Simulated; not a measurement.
# Ti3AlC (Pm-3m): phonons and vibrational spectra, part 2 of 2

Wanted: phonon frequencies of Ti3AlC (Pm-3m) and what follows from them.

DFT PBEsol, scalar-relativistic, plane waves, PAW; PAW set soft_1.

So far. Step 3 (Tight relaxation): The forces vanish by symmetry and the pressure is 0.008 GPa, within the tolerances set. The cell now holds 14.19 Å³/atom. The relaxed cell has a = 4.140 Å (conventional setting).

### 4. Linear response at the zone centre

The zone centre comes first: it holds the modes that light can see, as far as symmetry allows. No field response is asked, since the mesh shows no gap.

Input file input.yaml:

```yaml
crystal:
  lattice:
    - [4.1399182765, 0.0, 0.0]
    - [0.0, 4.1399182765, 0.0]
    - [0.0, 0.0, 4.1399182765]
  atoms:
    - { symbol: Ti, position: [0.5, 0.5, 0.0] }
    - { symbol: Ti, position: [0.5, 0.0, 0.5] }
    - { symbol: Ti, position: [0.0, 0.5, 0.5] }
    - { symbol: Al, position: [0.0, 0.0, 0.0] }
    - { symbol: C, position: [0.5, 0.5, 0.5] }
kpoints:
  mp_grid: { grid: [8, 8, 8] }
hamiltonian:
  xc: pbesol
  pseudopotentials: { kind: paw, paw: { folder: soft_1 }, xc_functional: pbe }
scf:
  occupations: { method: methfessel_paxton, width: 0.2 }
output:
  eigenvalues: true
phonons:
  method: dfpt
```

Run with:

```
$ dft run input.yaml --threads 4 --pin off --max-ram 10240MiB --backend cpu --events-out ev --progress --plain --runs-dir out
```

Numbers of over 12 decimals in the logs are rounded to 6 here.

What it wrote:

```text
zone centre: on kpoints.mp_grid the ground state, and the responses unless they are solved on pairs of k-points, stand on 125 of the mesh's 512 k-points, reduced under 8 symmetry operations, with k and −k counted as one. Each operation leaves every solved displacement unchanged or reverses it
[...]
Crystal: 5 atoms, lattice volume = 70.954 Å³
Basis set: ecut = 420 eV, 1357 PW (Γ), exchange–correlation on 60×60×60 points (8 copies of the dense FFT grid, shifted against one another)
Bands: 27, of which v1, the nominal top of the filled ones, is band 22 counted from 1 (21 counted from 0)
Symmetry: 48 space group operations
k-points: 125 of 512 (irreducible under 8 space group operations)
[...]
SCF iter   1: F=—  HF=-8198.329380 eV  |F-HF|=—  |Δ(HF+E_count)|=         —  Δρ=8.62e-2  dr2=8.58e0  ethr=3.10e-3  ⟨swp⟩=4.7  Hψ=11889  notcnv=0
[...]
SCF iter  11: F=-8196.144690 eV  HF=-8196.144690 eV  |F-HF|=0.00e0  |Δ(HF+E_count)|=  7.28e-12  S|Δr|=    0.00e0  Δρ=2.77e-8  dr2=5.97e-13  ethr=1.00e-12  ⟨swp⟩=5.4  Hψ=11524  notcnv=0
SCF 1 converged in 11 iterations: F = -8196.144690 eV  dr2 = 5.97e-13
[...]
DFPT response loops at Γ: preconditioner auto → Kerker (q_TF=auto, 2.510 Å⁻¹) (partly filled bands, converged f_vac=0.000); β = 1.00, the filter's whole step (`scf.mixing.beta` (0.50) is not read by the response loops under this deck's `scf.mixing.preconditioner`; to damp them name `kerker` or `kerker_dos`, under which they read `scf.mixing.beta`, and type it under 1.00, their step now; both keys bind the ground state too); Broyden in place of MSR1
SCF converged after 11 iterations
[...]
Free energy (F): -8196.144690 eV
[...]
Internal energy: -8196.146268 eV  (E = F + TS)
E sigma→0 (E₀):  -8196.145085 eV
Entropy (-TS):   0.001578 eV (0.316 meV/atom)
Fermi energy:    12.518826 eV
Step filling:    the computed levels leave a gap of 0.0000 eV = 0.0 smearing widths at the electron count; against every level under it full and every level over it empty, smearing changes F+E_penalty+E_count by -1.113 meV and its σ→0 estimate by -1.508 meV
[...]
--- Band table (eV; the first three rows and the last of 125) ---
  k-point 0: bands = [... 18 lower, 10.6758, 10.9498, 10.9498, 10.9498, 13.9455, 13.9455, 13.9455, 14.7155, ... 1 higher]
  k-point 1: bands = [... 18 lower, 10.8815, 11.0060, 11.0382, 11.0382, 13.8541, 13.8627, 13.8687, 13.8687, ... 1 higher]
  k-point 2: bands = [... 18 lower, 11.0586, 11.0586, 11.1573, 11.1861, 13.2893, 13.6188, 13.8783, 13.8783, ... 1 higher]
  k-point 124: bands = [... 18 lower, 11.0166, 11.0166, 12.5929, 12.5929, 12.5929, 12.9876, 12.9876, 12.9876, ... 1 higher]
--- Phonons (Γ-DFPT): 4 representative perturbations + reference, on 125 of 512 k-points (Σ response iterations 12) ---
  k mesh reduced under 8 symmetry operations, with k and −k counted as one. Each operation leaves every solved displacement unchanged or reverses it
  ASR residual: 1.925e-5 → 0.000e0 eV/Å²; symmetrization residual: 2.195e-6 eV/Å²
  ASR residual per site (eV/Å²): 9.50e-6 9.50e-6 9.50e-6 1.04e-5 1.93e-5
  Γ frequencies (cm⁻¹): 0.00 0.00 0.00 226.69 226.69 226.69 261.45 261.45 261.45 267.99 267.99 267.99 709.30 709.30 709.30
  non-analytic LO–TO correction: not included (Born effective charges unavailable; polar crystals: no LO–TO splitting at Γ)
```

It took 30 s on 4 threads of Arm Neoverse V2, shared host; peak memory 1.2 GiB.

The column dr2 measures how far the density is from self-consistency, as an energy; F and HF (Harris–Foulkes) agree once it is small.

This step gave:

- sum-rule residual before enforcement: 1.93e-5 eV/Å²
- point group: m-3m
- highest optical mode at the zone centre (no LO-TO term): 709.3 cm⁻¹
- lowest optical zone-centre mode: 226.7 cm⁻¹

Patterns of degenerate modes are one choice out of their space. Modes at Γ, with each element's share of the kinetic energy:

| mode | frequency (cm⁻¹) | symmetry | Ti % | Al % | C % |
| --- | --- | --- | --- | --- | --- |
| 1 | 0.0 | acoustic | 79 | 15 | 7 |
| 2 | 0.0 | acoustic | 79 | 15 | 7 |
| 3 | 0.0 | acoustic | 79 | 15 | 7 |
| 4 | 226.7 | T1u | 84 | 2 | 15 |
| 5 | 226.7 | T1u | 84 | 2 | 15 |
| 6 | 226.7 | T1u | 84 | 2 | 15 |
| 7 | 261.4 | T1u | 16 | 83 | 1 |
| 8 | 261.4 | T1u | 16 | 83 | 1 |
| 9 | 261.4 | T1u | 16 | 83 | 1 |
| 10 | 268.0 | T2u | 100 | 0 | 0 |
| 11 | 268.0 | T2u | 100 | 0 | 0 |
| 12 | 268.0 | T2u | 100 | 0 | 0 |
| 13 | 709.3 | T1u | 22 | 0 | 78 |
| 14 | 709.3 | T1u | 22 | 0 | 78 |
| 15 | 709.3 | T1u | 22 | 0 | 78 |

Displacements in mode 4 (226.7 cm⁻¹), the largest set to 1:
```
Ti1  0.02 -0.61 -0.50
Ti2  0.02  0.84  0.36
Ti3 -0.03 -0.61  0.36
Al4 -0.01  0.22 -0.13
C5  -0.04  1.00 -0.60
```

Displacements in mode 15 (709.3 cm⁻¹), the largest set to 1:
```
Ti1  0.00  0.02  0.00
Ti2  0.00 -0.26  0.00
Ti3  0.00  0.02  0.00
Al4  0.00 -0.04  0.00
C5   0.00  1.00  0.01
```

Before it was imposed, the acoustic sum rule was missed by 1.9e-5 eV/Å². Small misses are needed for a sound result but don't prove that mesh and cutoff are converged. The lowest optical mode is real, 227 cm⁻¹.

### 5. The dispersion

Stability and thermal properties need the whole zone. Linear response on a 4×4×4 q mesh gives force constants as far as a supercell of that size would.

input.yaml, as its differences from that of step 4:

```diff
@@ -22 +22,8 @@
   method: dfpt
+  qmesh: [4, 4, 4]
+  temperatures: { t_max: 1000, t_step: 50 }
+  qpath:
+    path:
+      - [[0.0, 0.0, 0.0], [0.0, 0.5, 0.0], [0.5, 0.5, 0.0], [0.0, 0.0, 0.0], [0.5, 0.5, 0.5], [0.0, 0.5, 0.0]]
+      - [[0.5, 0.5, 0.5], [0.5, 0.5, 0.0]]
+    npoints: 10
```

What it wrote:

```text
[...]
Crystal: 5 atoms, lattice volume = 70.954 Å³
Basis set: ecut = 420 eV, 1357 PW (Γ), exchange–correlation on 60×60×60 points (8 copies of the dense FFT grid, shifted against one another)
Bands: 27, of which v1, the nominal top of the filled ones, is band 22 counted from 1 (21 counted from 0)
Symmetry: 48 space group operations
k-points: 35 of 512
[...]
SCF iter   1: F=—  HF=-8198.329376 eV  |F-HF|=—  |Δ(HF+E_count)|=         —  Δρ=8.62e-2  dr2=8.58e0  ethr=3.10e-3  ⟨swp⟩=4.6  Hψ=3317  notcnv=0
[...]
SCF iter  11: F=-8196.144690 eV  HF=-8196.144690 eV  |F-HF|=3.64e-12  |Δ(HF+E_count)|=  5.46e-12  S|Δr|=    0.00e0  Δρ=2.76e-8  dr2=5.94e-13  ethr=1.00e-12  ⟨swp⟩=5.5  Hψ=3221  notcnv=0
SCF 1 converged in 11 iterations: F = -8196.144690 eV  dr2 = 5.94e-13
[...]
phonons: the bands overlap, so this run is a metal and interpolates without the dipole-dipole term. If the crystal is really an insulator or semiconductor, its LO-TO splitting is missing
NSCF: frozen V_eff on 35 k-points
[...]
DFPT response loops at q = (0, 0, 0) (fractional): preconditioner auto → Kerker (q_TF=auto, 2.510 Å⁻¹) (partly filled bands, converged f_vac=0.000); β = 1.00, the filter's whole step (`scf.mixing.beta` (0.50) is not read by the response loops under this deck's `scf.mixing.preconditioner`; to damp them name `kerker` or `kerker_dos`, under which they read `scf.mixing.beta`, and type it under 1.00, their step now; both keys bind the ground state too); Broyden in place of MSR1
[...]
SCF converged after 11 iterations
[...]
Free energy (F): -8196.144690 eV
[...]
Internal energy: -8196.146268 eV  (E = F + TS)
E sigma→0 (E₀):  -8196.145085 eV
Entropy (-TS):   0.001578 eV (0.316 meV/atom)
Fermi energy:    12.518826 eV
[...]
--- Band table (eV; the first three rows and the last of 35) ---
  k-point 0: bands = [... 18 lower, 10.6758, 10.9498, 10.9498, 10.9498, 13.9455, 13.9455, 13.9455, 14.7155, ... 1 higher]
  k-point 1: bands = [... 18 lower, 10.8815, 11.0060, 11.0382, 11.0382, 13.8541, 13.8627, 13.8687, 13.8687, ... 1 higher]
  k-point 2: bands = [... 18 lower, 11.0586, 11.0586, 11.1573, 11.1861, 13.2893, 13.6188, 13.8783, 13.8783, ... 1 higher]
  k-point 34: bands = [... 18 lower, 11.0166, 11.0166, 12.5929, 12.5929, 12.5929, 12.9876, 12.9876, 12.9876, ... 1 higher]
--- Phonons (Γ-DFPT): 4 representative perturbations + reference (Σ response iterations 12) ---
  ASR residual: 2.061e-5 → 0.000e0 eV/Å²; symmetrization residual: 2.073e-6 eV/Å²
  ASR residual per site (eV/Å²): 8.77e-6 8.77e-6 8.77e-6 1.00e-5 2.06e-5
[...]
--- Phonons (arbitrary-q DFPT): 10 irreducible q on the 4×4×4 mesh ---
  q = [0.0000, 0.0000, 0.0000] (star 1, of the zone-centre solve; hermiticity 1.71e-7, symmetrization 9.08e-13): -0.00 -0.00 0.00 226.69 226.69 226.69 261.45 261.45 261.45 267.99 267.99 267.99 709.30 709.30 709.30
  q = [0.0000, 0.0000, 0.2500] (star 6, 9 solved perturbations in 1560 linear systems a pass and spin channel, the states on 200 of 512 k-point pairs; hermiticity 1.62e-7, symmetrization 3.51e-13): 92.21 92.21 136.67 226.88 226.88 240.86 246.35 246.35 257.87 264.53 264.53 300.76 687.15 703.45 703.45
[...]
q = [0.0000, 0.2500, -0.5000] (star 12, 15 solved perturbations on 200 of 512 k-point pairs; hermiticity 1.36e-7, symmetrization 7.52e-15): 103.76 168.27 168.70 171.59 193.39 223.51 231.47 260.85 274.94 282.44 291.85 369.69 649.27 673.97 692.76
[...]
sum rule: each row above includes the acoustic sum rule's correction from the zone centre's row sums; it moved no ω² by more than (0.68 cm⁻¹)²
  mesh force constants: q→R imaginary residual 5.08e-19; ASR residual 2.061e-5 → 0.000e0 eV/Å²; symmetrization residual 2.132e-14 eV/Å²
  interpolated dispersion: 62 rows × 15 modes
  density of states and harmonic sums: on the 16×16×16 q-mesh, interpolated from the force constants of a 4×4×4 supercell (no non-analytic term)
  largest difference from the sums on the solved wave vectors: F 2.29e-2 eV, S 3.08e-5 and C_V 7.96e-6 eV/K
  zero-point energy: 0.294738 eV/cell   skipped modes (ω ≤ 0): 4, of them read as no rigid motion or as one in doubt: 1 (7.324e-4 modes/cell left out, lowest -21.13 cm⁻¹)   left out of the sums: 9.77e-5 of the cell's modes: C_V's classical limit lies that fraction below 3 k_B per atom; for a crystal, a wire or a layer, F and S can be off by more, and a phonons.interpolated_qmesh denser along its periods is the remedy for the sampling
```

Run time: 12 min. Hardware: 4 threads; peak memory 2.7 GiB.

This step gave:

* sum-rule residual before enforcement: 2.06e-5 eV/Å²
* lowest frequency on the path: -21.13 cm⁻¹
* highest frequency on the path or at a solved wavevector: 709.3 cm⁻¹
* lowest mode on the q mesh (acoustic modes at Γ apart): -21.13 cm⁻¹

Frequencies (cm⁻¹) solved at each irreducible wavevector; negative means imaginary. Frequencies by wavevector, by row:

| q in reciprocal lattice units | star | mode 1 | mode 2 | mode 3 | mode 4 | mode 13 | mode 14 | mode 15 |
| --- | --- | --- | --- | --- | --- | --- | --- | --- |
| 0 0 0 | 1 | 0 | 0 | 0 | 226.7 | 709.3 | 709.3 | 709.3 |
| 0 0 0.25 | 6 | 92.2 | 92.2 | 136.7 | 226.9 | 687.1 | 703.5 | 703.5 |
| 0 0 -0.5 | 3 | 165.4 | 165.4 | 165.6 | 190.3 | 656.5 | 698.2 | 698.2 |
| 0 0.25 0.25 | 12 | 103.3 | 121.7 | 171.2 | 203.1 | 678.7 | 680.9 | 698.5 |
| 0 0.25 -0.5 | 12 | 103.8 | 168.3 | 168.7 | 171.6 | 649.3 | 674 | 692.8 |
| 0 -0.5 -0.5 | 3 | -21.1 | 134.1 | 134.1 | 192.4 | 642.6 | 642.6 | 688.6 |
| 0.25 0.25 0.25 | 8 | 120 | 120 | 192.2 | 192.7 | 672.8 | 676.1 | 676.1 |
| 0.25 0.25 -0.5 | 12 | 104.8 | 149.8 | 160 | 178 | 645.7 | 670.9 | 672.1 |
| 0.25 -0.5 -0.5 | 6 | 83.9 | 137.1 | 137.1 | 177.2 | 644 | 644 | 670.4 |
| -0.5 -0.5 -0.5 | 1 | 121.8 | 121.8 | 121.8 | 181.2 | 647.7 | 647.7 | 647.7 |

Interpolated from a 4×4×4 q mesh. The phonon branches at the labelled points (cm⁻¹):

| point | branch 1 | branch 2 | branch 3 | branch 4 | branch 12 | branch 13 | branch 14 | branch 15 |
| --- | --- | --- | --- | --- | --- | --- | --- | --- |
| Γ | 0 | 0 | 0 | 227 | 268 | 709 | 709 | 709 |
| halfway | 92 | 92 | 137 | 227 | 301 | 687 | 704 | 704 |
| X | 165 | 165 | 166 | 190 | 364 | 657 | 698 | 698 |
| halfway | 104 | 168 | 169 | 172 | 370 | 649 | 674 | 693 |
| M | -21 | 134 | 134 | 192 | 386 | 643 | 643 | 689 |
| halfway | 103 | 122 | 171 | 203 | 309 | 679 | 681 | 698 |
| Γ | 0 | 0 | 0 | 227 | 268 | 709 | 709 | 709 |
| halfway | 120 | 120 | 192 | 193 | 319 | 673 | 676 | 676 |
| R | 122 | 122 | 122 | 181 | 419 | 648 | 648 | 648 |
| halfway | 105 | 150 | 160 | 178 | 375 | 646 | 671 | 672 |
| X | 165 | 165 | 166 | 190 | 364 | 657 | 698 | 698 |
| jump to R | 122 | 122 | 122 | 181 | 419 | 648 | 648 | 648 |
| halfway | 84 | 137 | 137 | 177 | 394 | 644 | 644 | 670 |
| M | -21 | 134 | 134 | 192 | 386 | 643 | 643 | 689 |

Tetrahedra on a 16×16×16 mesh, mean over bins of 10 cm-1. Interpolated from a 4×4×4 q mesh. The phonon density of states by wavenumber; read off at these points:

| wavenumber (cm⁻¹) | phonon density of states (1/cm⁻¹/cell) |
| --- | --- |
| -25 | 0 |
| -5 | 3.0e-5 |
| 15 | 2.0e-4 |
| 35 | 0.00116 |
| 55 | 0.00327 |
| 75 | 0.00739 |
| 95 | 0.0178 |
| 115 | 0.0253 |
| 135 | 0.0324 |
| 155 | 0.0341 |
| 175 | 0.0721 |
| 195 | 0.0428 |
| 215 | 0.0523 |
| 225 | 0.0607 |
| 235 | 0.0595 |
| 255 | 0.0446 |
| 265 | 0.105 |
| 275 | 0.0811 |
| 295 | 0.0477 |
| 315 | 0.0206 |
| 335 | 0.0175 |
| 355 | 0.0125 |
| 375 | 0.0150 |
| 395 | 0.00297 |
| 415 | 3.8e-4 |
| 435 | 0 |
| 455 | 0 |
| 475 | 0 |
| 495 | 0 |
| 515 | 0 |
| 535 | 0 |
| 555 | 0 |
| 575 | 0 |
| 595 | 0 |
| 615 | 0 |
| 635 | 0 |
| 655 | 0.0500 |
| 675 | 0.0394 |
| 695 | 0.0604 |
| 715 | 0 |

The partial phonon density of states has structure finer than the step of the table below, so its rows give means over 25 cm⁻¹, whole bins alone (the curve runs from -10 to 741 cm⁻¹). Peaks (cm⁻¹: height): Al 263.8: 0.0598; C 650.9: 0.0493, 688.6: 0.0453; Ti 108.0: 0.0296, 178.8: 0.0572, 226.0: 0.0504, 282.7: 0.0351, 693.4: 0.0113.

Phonopy on the run's constants, 13x13x13 mesh, Gaussian sigma 5.4 cm-1. Interpolated from a 4×4×4 q mesh. The partial phonon density of states by wavenumber; means over each step; values in 1/cm⁻¹/cell:

| wavenumber (cm⁻¹) | Al | C | Ti |
| --- | --- | --- | --- |
| 25 | 4.1e-5 | 1.6e-5 | 7.2e-4 |
| 50 | 1.9e-4 | 6.8e-5 | 0.00267 |
| 75 | 5.7e-4 | 1.6e-4 | 0.00711 |
| 100 | 0.00182 | 2.9e-4 | 0.0213 |
| 125 | 0.00191 | 3.3e-4 | 0.0235 |
| 150 | 0.00266 | 4.1e-4 | 0.0326 |
| 175 | 0.00723 | 6.8e-4 | 0.0460 |
| 200 | 0.00674 | 5.5e-4 | 0.0361 |
| 225 | 0.00699 | 0.00346 | 0.0464 |
| 250 | 0.0203 | 0.00309 | 0.0293 |
| 275 | 0.0515 | 0.00227 | 0.0310 |
| 300 | 0.0183 | 0.00148 | 0.0207 |
| 325 | 0.00142 | 0.00124 | 0.0156 |
| 350 | 6.3e-5 | 6.6e-4 | 0.0148 |
| 375 | 1.9e-5 | 3.7e-4 | 0.0140 |
| 400 | 0 | 6.0e-5 | 0.00285 |
| 425 | 0 | 1.9e-6 | 1.8e-4 |
| 450 | 0 | 0 | 0 |
| 475 | 0 | 0 | 0 |
| 500 | 0 | 0 | 0 |
| 525 | 0 | 0 | 0 |
| 550 | 0 | 0 | 0 |
| 575 | 0 | 0 | 0 |
| 600 | 0 | 0 | 0 |
| 625 | 1.7e-6 | 0.00133 | 1.4e-5 |
| 650 | 5.8e-5 | 0.0370 | 0.00150 |
| 675 | 4.3e-5 | 0.0369 | 0.00604 |
| 700 | 4.4e-5 | 0.0291 | 0.00732 |
| 725 | 9.0e-7 | 5.2e-4 | 1.4e-4 |

Symmetry leaves 10 wavevectors to solve. The lowest mode among them, the acoustic zeros apart, lies at q = (0, -0.5, -0.5) and is imaginary, 21.1i cm⁻¹, so the energy falls along it.

### 6. Isotope substitution, element C, natural mass 12.011 amu

An isotope changes the mass and not the force constants, so no new electronic calculation is needed; the shifts show which modes move this element.

The same force constants with the mass of C changed from 12.011 to 13.003 u (phonopy, no LO-TO term). Both lists are sorted by frequency; levels can cross, so a row need not hold one and the same mode. Modes under 3 cm⁻¹ are left out. Isotope shifts, by row, the first 40 of 57 rows:

| q | rank | natural mass (cm⁻¹) | changed mass (cm⁻¹) |
| --- | --- | --- | --- |
| 0 0 0 | 4 | 226.7 | 225.3 |
| 0 0 0 | 5 | 226.7 | 225.3 |
| 0 0 0 | 6 | 226.7 | 225.3 |
| 0 0 0 | 7 | 261.4 | 261.3 |
| 0 0 0 | 8 | 261.4 | 261.3 |
| 0 0 0 | 9 | 261.4 | 261.3 |
| 0 0 0 | 10 | 268 | 268 |
| 0 0 0 | 11 | 268 | 268 |
| 0 0 0 | 12 | 268 | 268 |
| 0 0 0 | 13 | 709.3 | 688 |
| 0 0 0 | 14 | 709.3 | 688 |
| 0 0 0 | 15 | 709.3 | 688 |
| 0 0 0.25 | 1 | 92.21 | 91.97 |
| 0 0 0.25 | 2 | 92.21 | 91.97 |
| 0 0 0.25 | 3 | 136.7 | 136.6 |
| 0 0 0.25 | 4 | 226.9 | 225.4 |
| 0 0 0.25 | 5 | 226.9 | 225.4 |
| 0 0 0.25 | 6 | 240.9 | 240.9 |
| 0 0 0.25 | 7 | 246.3 | 246.3 |
| 0 0 0.25 | 8 | 246.3 | 246.3 |
| 0 0 0.25 | 9 | 257.9 | 257.6 |
| 0 0 0.25 | 10 | 264.5 | 264.5 |
| 0 0 0.25 | 11 | 264.5 | 264.5 |
| 0 0 0.25 | 12 | 300.8 | 299.4 |
| 0 0 0.25 | 13 | 687.1 | 664.3 |
| 0 0 0.25 | 14 | 703.5 | 682.2 |
| 0 0 0.25 | 15 | 703.5 | 682.2 |
| 0 0 -0.5 | 1 | 165.4 | 164.8 |
| 0 0 -0.5 | 2 | 165.4 | 164.8 |
| 0 0 -0.5 | 3 | 165.6 | 165.6 |
| 0 0 -0.5 | 4 | 190.3 | 190.3 |
| 0 0 -0.5 | 5 | 190.3 | 190.3 |
| 0 0 -0.5 | 6 | 215 | 215 |
| 0 0 -0.5 | 7 | 235.7 | 234.5 |
| 0 0 -0.5 | 8 | 235.7 | 234.5 |
| 0 0 -0.5 | 9 | 266.1 | 266.1 |
| 0 0 -0.5 | 10 | 267.2 | 267.2 |
| 0 0 -0.5 | 11 | 267.2 | 267.2 |
| 0 0 -0.5 | 12 | 364.2 | 364.2 |
| 0 0 -0.5 | 13 | 656.5 | 631 |

A mode of this element alone would shift by -3.89 %. The highest zone-centre frequency without the field goes from 709.3 to 688.0 cm⁻¹ (-3.0 %). The product of the frequency ratios over all optical modes at Γ is 0.895; the product rule, (m/m′)^(3k/2) (M′/M)^(3/2) with k = 1 such atoms and M the mass of the cell, gives 0.895.

### 7. Isotope substitution, element Ti, natural mass 47.867 amu

The same for Ti, from 47.87 to 49.94 u.

A mode of this element alone would shift by -2.10 %. The highest zone-centre frequency without the field goes from 709.3 to 706.1 cm⁻¹ (-0.5 %). The product of the frequency ratios over all optical modes at Γ is 0.869; the product rule, (m/m′)^(3k/2) (M′/M)^(3/2) with k = 3 such atoms and M the mass of the cell, gives 0.869.

### 8. Outcome

```json
{"space group after relaxation (within 0.01 Å)": "Pm-3m", "volume per atom": "14.2 Å³", "electronic character": "no gap on this mesh", "highest optical mode at the zone centre (no LO-TO term)": "709 cm⁻¹", "lowest optical zone-centre mode": "227 cm⁻¹", "lowest mode on the q mesh (acoustic modes at Γ apart)": "-21.1 cm⁻¹", "highest frequency on the path or at a solved wavevector": "709 cm⁻¹", "imaginary modes on the 4×4×4 q mesh": "yes"}
```

Modes are clearly imaginary (beyond 10i cm⁻¹) at 1 of the 10 irreducible wavevectors, most at q = (0, -0.5, -0.5) (21.1i cm⁻¹), so this structure is not a minimum of the energy. The optical modes at Γ span 227 to 709 cm⁻¹. The highest mode in this list at Γ, 709.3 cm⁻¹, is mostly motion of C (78 % of the kinetic energy). With no gap, or one that is small against the smearing, the frequencies hang on the k mesh and the smearing, most of all near Kohn anomalies. The phonon runs are without spin polarisation, although the cell has an odd electron count. The PAW files were made for PBE and serve the other functionals too. These are harmonic frequencies at zero temperature: anharmonic shifts, linewidths and thermal expansion are left out.

[Logs are printed without paths, hosts, clocks, repeated set-up lines and the standing remarks that a program may print on its own settings, such as how far it seeks lower states.]

[Hosts, paths, dates, database ids (printed as entryN), source tags and the programs' standing remarks are cut or masked in the printed files.]
